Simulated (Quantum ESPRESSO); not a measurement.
# Calculated records

Some values are withheld and marked by numbers in brackets.

```json
{"subject": "BN (P6_3/mmc): modes at Γ and the response to a field", "lattice_ang": [[2.5057, 0.0, 0.0], [-1.2528, 2.17, 0.0], [0.0, 0.0, 7.0085]], "atoms": [["B", 0.3333, 0.6667, 0.25], ["B", 0.6667, 0.3333, 0.75], ["N", 0.3333, 0.6667, 0.75], ["N", 0.6667, 0.3333, 0.25]], "method": "DFT PBEsol, scalar-relativistic, plane waves, PseudoDojo norm-conserving pseudopotentials", "program": "Quantum ESPRESSO 7.5", "settings_of_one_run": "cutoff 92 Ry, 12×12×4 k-mesh, fixed occupations, response threshold 1.00e-18, field response on, q point (0, 0, 0)", "notes": "The database entry behind the starting cell differs from later determinations by our own check (about 0.3 % short, minor phase). These are harmonic frequencies at zero temperature: anharmonic shifts and linewidths and thermal expansion are left out.", "results": {"space_group_after_relaxation": "P6_3/mmc", "volume_per_atom": "9.53 Å³", "gap_on_the_k_mesh": "4.28 eV", "highest_optical_zone_centre_mode_no_lo_to_term": "1366 cm⁻¹", "lowest_optical_zone_centre_mode": "34.2 cm⁻¹", "highest_mode_moved_by_the_lo_to_term": "[1]", "mean_high_frequency_dielectric_constant": "3.89", "largest_born_charge_in_size_third_of_the_trace": "2.02 e", "mean_static_dielectric_constant": "5.10", "imaginary_optical_modes_at_the_zone_centre_no_q_mesh_in_this_session": "none"}}
```

Q: Give the missing entries.

[1] highest mode moved by the LO-TO term (BN): 1593 cm⁻¹. Along the directions run, the highest mode that the macroscopic field moves lies at 1593 cm⁻¹.

Measured cost of this study's runs, whether or not they are used above (PBEsol, BN, 4 atoms), on shared hosts:

| program | run | k-mesh | cutoff | hardware | runs | wall time |
| --- | --- | --- | --- | --- | --- | --- |
| Quantum ESPRESSO's pw.x | SCF | 9×9×4 | 92 Ry | 4 MPI ranks of AMD EPYC 7B13 (Zen 3) | 1 | 5.1 s |
| Quantum ESPRESSO's pw.x | cell relaxation | 9×9×4 | 110 Ry | 4 MPI ranks of AMD EPYC 7B13 (Zen 3) | 1 | 72 s |
| Quantum ESPRESSO's pw.x | SCF | 12×12×4 | 92 Ry | 4 MPI ranks of AMD EPYC 7B13 (Zen 3) | 3 | 14 to 34 s each |
| Quantum ESPRESSO's ph.x | phonons by linear response | 12×12×4 | 92 Ry | 4 MPI ranks of AMD EPYC 7B13 (Zen 3) | 1 | 2.6 min |
| Quantum ESPRESSO's dynmat.x | zone-centre modes, IR and Raman | 12×12×4 | 92 Ry | 1 thread of AMD EPYC 7B13 (Zen 3) | 4 | 0.62 to 0.66 s each |

Each time is that of one step. Some steps read the files of earlier runs, which need not all be listed here.

[Host names and launcher messages were left out of these logs when they were recorded.]

[Logs are printed without paths, hosts, clocks, repeated set-up lines and the standing remarks that a program may print on its own settings, such as how far it seeks lower states.]

[Hosts, paths, dates, database ids (printed as entryN), source tags and the programs' standing remarks are cut or masked in the printed files.]
